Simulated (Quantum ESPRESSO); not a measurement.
## Rb2CoF4: parallel and opposed starts

A self-consistent run ends on one state, which hangs on the start. Several orders of Rb2CoF4 are started in Quantum ESPRESSO and their energies compared.

Method: PBE with U = 3.5 eV on Co d (ortho-atomic projectors); plane waves with GBRV 1.5 PBE potentials, no spin-orbit coupling, in Quantum ESPRESSO 7.5.

Most raw output is cut from this account.

**1. The starting structure**

It takes space group I4/mmm (No. 139, tetragonal). Conventional cell: a = 4.204 Å, b = 4.204 Å, c = 13.878 Å, α = 90.00°, β = 90.00°, γ = 90.00°. Nearest to Rb lie 9 F at 2.89 to 2.97 Å. Co has 6 F at 2.04 to 2.10 Å nearest. Nearest to F lie 2 Co at 2.10 Å and 4 Rb at 2.91 Å. Nearest to F lie 1 Co at 2.04 Å and 5 Rb at 2.89 to 2.97 Å. Farther neighbours and most contacts between anions are not listed.

Coordinates:

```cif
data_structure
_symmetry_space_group_name_H-M 'I4/mmm'
_symmetry_Int_Tables_number 139
_cell_length_a 4.2037
_cell_length_b 4.2037
_cell_length_c 13.8779
_cell_angle_alpha 90.000
_cell_angle_beta 90.000
_cell_angle_gamma 90.000
_cell_volume 245.24
loop_
_atom_site_label
_atom_site_type_symbol
_atom_site_symmetry_multiplicity
_atom_site_Wyckoff_symbol
_atom_site_fract_x
_atom_site_fract_y
_atom_site_fract_z
_atom_site_occupancy
Rb1 Rb 4 e 0.50000 0.50000 0.14525 1
Co1 Co 2 a 0.00000 0.00000 0.00000 1
F1 F 4 c 0.50000 0.00000 0.00000 1
F2 F 4 e 0.50000 0.50000 0.35329 1
```

The cell comes from Materials Project 2023-11-01, a database of computed structures, and need not be the stable phase.

**2. Start 1: ferro +**

The signs are those of the starting moments on the seeded atoms, the atoms that are given a moment.

pw.in reads:

```
&CONTROL
  calculation = 'scf'
  prefix = 'pwscf'
  outdir = './tmp'
  pseudo_dir = './pseudo'
  disk_io = 'nowf'
/
&SYSTEM
  ibrav = 0
  celldm(1) = 8
  nat = 7
  ntyp = 3
  ecutwfc = 40
  ecutrho = 280
  nbnd = 44
  occupations = 'smearing'
  smearing = 'fd'
  degauss = 0.00367493
  nspin = 2
  starting_magnetization(1) = 0
  starting_magnetization(2) = 0.1765
  starting_magnetization(3) = 0
/
&ELECTRONS
  conv_thr = 1.4d-08
  electron_maxstep = 150
  mixing_beta = 0.3
/
ATOMIC_SPECIES
Rb     85.4678 rb_pbe_v1.uspp.F.UPF
Co     58.9332 co_pbe_v1.2.uspp.F.UPF
F      18.9984 f_pbe_v1.4.uspp.F.UPF
CELL_PARAMETERS alat
  -0.4964941225486    0.4964941225486    1.6390934022270
   0.4964941225486   -0.4964941225486    1.6390934022270
   0.4964941225486    0.4964941225486   -1.6390934022270
ATOMIC_POSITIONS crystal
Rb      0.6452460000    0.6452460000    0.0000000000
Rb      0.3547540000    0.3547540000    0.0000000000
Co      0.0000000000    0.0000000000    0.0000000000
F       0.0000000000    0.5000000000    0.5000000000
F       0.5000000000    0.0000000000    0.5000000000
F       0.8532900000    0.8532900000    0.0000000000
F       0.1467100000    0.1467100000    0.0000000000
K_POINTS automatic
8 8 8 0 0 0
HUBBARD {ortho-atomic}
U Co-3d 3.5000
```

Run with:

```bash
> OMP_NUM_THREADS=1 mpirun -n 4 pw.x -nk 4 -in pw.in > pw.out
```

Elapsed: 4.3 min, on 4 MPI ranks of Arm Neoverse V1, shared host; peak memory 1 GiB.

Spin moment in the atom's sphere by atom:

| atom | spin moment in the atom's sphere (μB) |
| --- | --- |
| Rb1 | 0.00 |
| Rb2 | 0.00 |
| Co3 | 2.61 |
| F4 | 0.06 |
| F5 | 0.06 |
| F6 | 0.05 |
| F7 | 0.05 |

This step gave:

```
smearing term TS       : 0.04041 eV
magnetization          : 3 μB
absolute magnetization : 3.03 μB
final state            : ferromagnetic
```

**3. Run 2 (antiferro q=(0,0,1/2) +−)**

The cell is doubled to 14 atoms to hold this order. The wavevector q is in fractions of the reciprocal vectors of the crystal's primitive cell, as the cells of these inputs are built from it; moments change sign between cells as cos(2π q·R).

pw.in reads:

```
&CONTROL
  calculation = 'scf'
  prefix = 'pwscf'
  outdir = './tmp'
  pseudo_dir = './pseudo'
  disk_io = 'nowf'
/
&SYSTEM
  ibrav = 0
  celldm(1) = 8
  nat = 14
  ntyp = 4
  ecutwfc = 40
  ecutrho = 280
  nbnd = 81
  occupations = 'smearing'
  smearing = 'fd'
  degauss = 0.00367493
  nspin = 2
  starting_magnetization(1) = 0
  starting_magnetization(2) = 0.1765
  starting_magnetization(3) = -0.1765
  starting_magnetization(4) = 0
/
&ELECTRONS
  conv_thr = 2.8d-08
  electron_maxstep = 150
  mixing_beta = 0.3
/
ATOMIC_SPECIES
Rb     85.4678 rb_pbe_v1.uspp.F.UPF
Co1    58.9332 co_pbe_v1.2.uspp.F.UPF
Co2    58.9332 co_pbe_v1.2.uspp.F.UPF
F      18.9984 f_pbe_v1.4.uspp.F.UPF
CELL_PARAMETERS alat
  -0.4964941225486    0.4964941225486    1.6390934022270
   0.4964941225486   -0.4964941225486    1.6390934022270
   0.9929882450972    0.9929882450972   -3.2781868044540
ATOMIC_POSITIONS crystal
Rb      0.6452460000    0.6452460000    0.0000000000
Rb      0.6452460000    0.6452460000    0.5000000000
Rb      0.3547540000    0.3547540000    0.0000000000
Rb      0.3547540000    0.3547540000    0.5000000000
Co1     0.0000000000    0.0000000000    0.0000000000
Co2     0.0000000000    0.0000000000    0.5000000000
F       0.0000000000    0.5000000000    0.2500000000
F       0.0000000000    0.5000000000    0.7500000000
F       0.5000000000    0.0000000000    0.2500000000
F       0.5000000000    0.0000000000    0.7500000000
F       0.8532900000    0.8532900000    0.0000000000
F       0.8532900000    0.8532900000    0.5000000000
F       0.1467100000    0.1467100000    0.0000000000
F       0.1467100000    0.1467100000    0.5000000000
K_POINTS automatic
8 8 4 0 0 0
HUBBARD {ortho-atomic}
U Co1-3d 3.5000
U Co2-3d 3.5000
```

It took 28 min on 4 MPI ranks; peak memory 2.6 GiB; 1.9 h of CPU time.

Spin moment in the atom's sphere by atom:

| atom | spin moment in the atom's sphere (μB) |
| --- | --- |
| Rb1 | 0.00 |
| Rb2 | 0.00 |
| Rb3 | 0.00 |
| Rb4 | 0.00 |
| Co5 | 2.59 |
| Co6 | -2.59 |
| F7 | 0.00 |
| F8 | 0.00 |
| F9 | 0.00 |
| F10 | 0.00 |
| F11 | 0.05 |
| F12 | -0.05 |
| F13 | 0.05 |
| F14 | -0.05 |

Numbers from this step:

```yaml
smearing_term_ts: 0.1384 eV
magnetization: 0 μB
absolute_magnetization: 5.856 μB
final_state: antiferromagnetic
```

**4. Start 3: antiferro q=(0,1/2,0) +−**

This order needs a doubled cell of 14 atoms.

pw.in reads:

```
&CONTROL
  calculation = 'scf'
  prefix = 'pwscf'
  outdir = './tmp'
  pseudo_dir = './pseudo'
  disk_io = 'nowf'
/
&SYSTEM
  ibrav = 0
  celldm(1) = 8
  nat = 14
  ntyp = 4
  ecutwfc = 40
  ecutrho = 280
  nbnd = 81
  occupations = 'smearing'
  smearing = 'fd'
  degauss = 0.00367493
  nspin = 2
  starting_magnetization(1) = 0
  starting_magnetization(2) = 0.1765
  starting_magnetization(3) = -0.1765
  starting_magnetization(4) = 0
/
&ELECTRONS
  conv_thr = 2.8d-08
  electron_maxstep = 150
  mixing_beta = 0.3
/
ATOMIC_SPECIES
Rb     85.4678 rb_pbe_v1.uspp.F.UPF
Co1    58.9332 co_pbe_v1.2.uspp.F.UPF
Co2    58.9332 co_pbe_v1.2.uspp.F.UPF
F      18.9984 f_pbe_v1.4.uspp.F.UPF
CELL_PARAMETERS alat
  -0.4964941225486    0.4964941225486    1.6390934022270
   0.9929882450972   -0.9929882450972    3.2781868044540
   0.4964941225486    0.4964941225486   -1.6390934022270
ATOMIC_POSITIONS crystal
Rb      0.6452460000    0.3226230000    0.0000000000
Rb      0.6452460000    0.8226230000    0.0000000000
Rb      0.3547540000    0.1773770000    0.0000000000
Rb      0.3547540000    0.6773770000    0.0000000000
Co1     0.0000000000    0.0000000000    0.0000000000
Co2     0.0000000000    0.5000000000    0.0000000000
F       0.0000000000    0.2500000000    0.5000000000
F       0.0000000000    0.7500000000    0.5000000000
F       0.5000000000    0.0000000000    0.5000000000
F       0.5000000000    0.5000000000    0.5000000000
F       0.8532900000    0.4266450000    0.0000000000
F       0.8532900000    0.9266450000    0.0000000000
F       0.1467100000    0.0733550000    0.0000000000
F       0.1467100000    0.5733550000    0.0000000000
K_POINTS automatic
8 4 8 0 0 0
HUBBARD {ortho-atomic}
U Co1-3d 3.5000
U Co2-3d 3.5000
```

The job ended after 44 min (4 MPI ranks; peak memory 2.8 GiB; 2.9 h of CPU time).

Spin moment in the atom's sphere by atom:

| atom | spin moment in the atom's sphere (μB) |
| --- | --- |
| Rb1 | 0.00 |
| Rb2 | 0.00 |
| Rb3 | 0.00 |
| Rb4 | 0.00 |
| Co5 | 2.62 |
| Co6 | -2.62 |
| F7 | 0.00 |
| F8 | 0.00 |
| F9 | 0.06 |
| F10 | -0.06 |
| F11 | -0.04 |
| F12 | 0.04 |
| F13 | 0.04 |
| F14 | -0.04 |

This step gave:

```yaml
smearing_term_ts: 8.27e-14 eV
magnetization: 0 μB
absolute_magnetization: 5.979 μB
final_state: antiferromagnetic
```

**5. Run 4 (no spin polarisation)**

pw.in reads:

```
&CONTROL
  calculation = 'scf'
  prefix = 'pwscf'
  outdir = './tmp'
  pseudo_dir = './pseudo'
  disk_io = 'nowf'
/
&SYSTEM
  ibrav = 0
  celldm(1) = 8
  nat = 7
  ntyp = 3
  ecutwfc = 40
  ecutrho = 280
  nbnd = 43
  occupations = 'smearing'
  smearing = 'fd'
  degauss = 0.00367493
/
&ELECTRONS
  conv_thr = 1.4d-08
  electron_maxstep = 150
  mixing_beta = 0.3
/
ATOMIC_SPECIES
Rb     85.4678 rb_pbe_v1.uspp.F.UPF
Co     58.9332 co_pbe_v1.2.uspp.F.UPF
F      18.9984 f_pbe_v1.4.uspp.F.UPF
CELL_PARAMETERS alat
  -0.4964941225486    0.4964941225486    1.6390934022270
   0.4964941225486   -0.4964941225486    1.6390934022270
   0.4964941225486    0.4964941225486   -1.6390934022270
ATOMIC_POSITIONS crystal
Rb      0.6452460000    0.6452460000    0.0000000000
Rb      0.3547540000    0.3547540000    0.0000000000
Co      0.0000000000    0.0000000000    0.0000000000
F       0.0000000000    0.5000000000    0.5000000000
F       0.5000000000    0.0000000000    0.5000000000
F       0.8532900000    0.8532900000    0.0000000000
F       0.1467100000    0.1467100000    0.0000000000
K_POINTS automatic
8 8 8 0 0 0
HUBBARD {ortho-atomic}
U Co-3d 3.5000
```

Elapsed: 1.9 min, on 4 MPI ranks; peak memory 0.63 GiB; 7.5 min of CPU time.

This step gave:

```yaml
smearing_term_ts: 0.01777 eV
final_state: non-magnetic (no spin polarisation)
```

**6. Ranking**

An order is kept where moments of 0.15 μB or more survive with the typed signs; meshes match where a doubled cell samples the same k points as the first cell.

Orders:

| start | final state | typed order kept | energy over the lowest (meV a seeded atom) | largest site moment (μB) | net moment (μB a cell of the first run) | mesh matched | CPU time (s) |
| --- | --- | --- | --- | --- | --- | --- | --- |
| ferro + | ferromagnetic | yes | 751.8 | 2.614 | 3 | yes | 1032 |
| antiferro q=(0,0,1/2) +- | antiferromagnetic | yes | 755.5 | 2.593 | 0 | yes | 6736 |
| antiferro q=(0,1/2,0) +- | antiferromagnetic | yes | 0 | 2.621 | 0 | yes | 10544 |
| no spin polarisation | non-magnetic | - | 1906 | 0 | 0 | yes | 452.4 |

**7. Fillings of the first corrected shells**

| start | type | spin | occupation numbers |
| --- | --- | --- | --- |
| ferro + | Co | up | 0.997 0.997 0.998 0.998 0.998 |
| ferro + | Co | down | 0.074 0.107 0.533 0.533 0.993 |
| antiferro q=(0,0,1/2) +- | Co1 | up | 0.995 0.996 0.998 0.998 0.998 |
| antiferro q=(0,0,1/2) +- | Co1 | down | 0.085 0.111 0.530 0.530 0.993 |
| antiferro q=(0,0,1/2) +- | Co2 | up | 0.085 0.111 0.530 0.530 0.993 |
| antiferro q=(0,0,1/2) +- | Co2 | down | 0.995 0.996 0.998 0.998 0.998 |
| antiferro q=(0,1/2,0) +- | Co1 | up | 0.995 0.997 0.998 0.998 0.999 |
| antiferro q=(0,1/2,0) +- | Co1 | down | 0.035 0.080 0.113 0.993 0.994 |
| antiferro q=(0,1/2,0) +- | Co2 | up | 0.035 0.080 0.113 0.993 0.994 |
| antiferro q=(0,1/2,0) +- | Co2 | down | 0.995 0.997 0.998 0.998 0.999 |

**8. Outcome**

* moments, largest by run: 2.61, 2.59, 2.62, 0 μB
* spread of the energies of the runs with moments: 756 meV a seeded atom

**Reading.** Under a U these runs seem to end in unlike orbital states: the fillings of their corrected shells differ, or their energies lie too far apart for exchange alone. The differences are then no exchange energies, and the ranking says little of the magnetic order. Seeding all runs from one set of occupation matrices is the usual remedy.

[Logs and program files are shortened in this print: banners, set-up blocks, solver, clock and traceback lines can be left out without a mark of their own.]

[Logs are printed without paths, hosts, clocks, repeated set-up lines and the standing remarks that a program may print on its own settings, such as how far it seeks lower states.]

[Hosts, paths, dates, database ids (printed as entryN), source tags and the programs' standing remarks are cut or masked in the printed files.]

[Where a cell is said to come from a database of computed structures, the database is the Materials Project.]
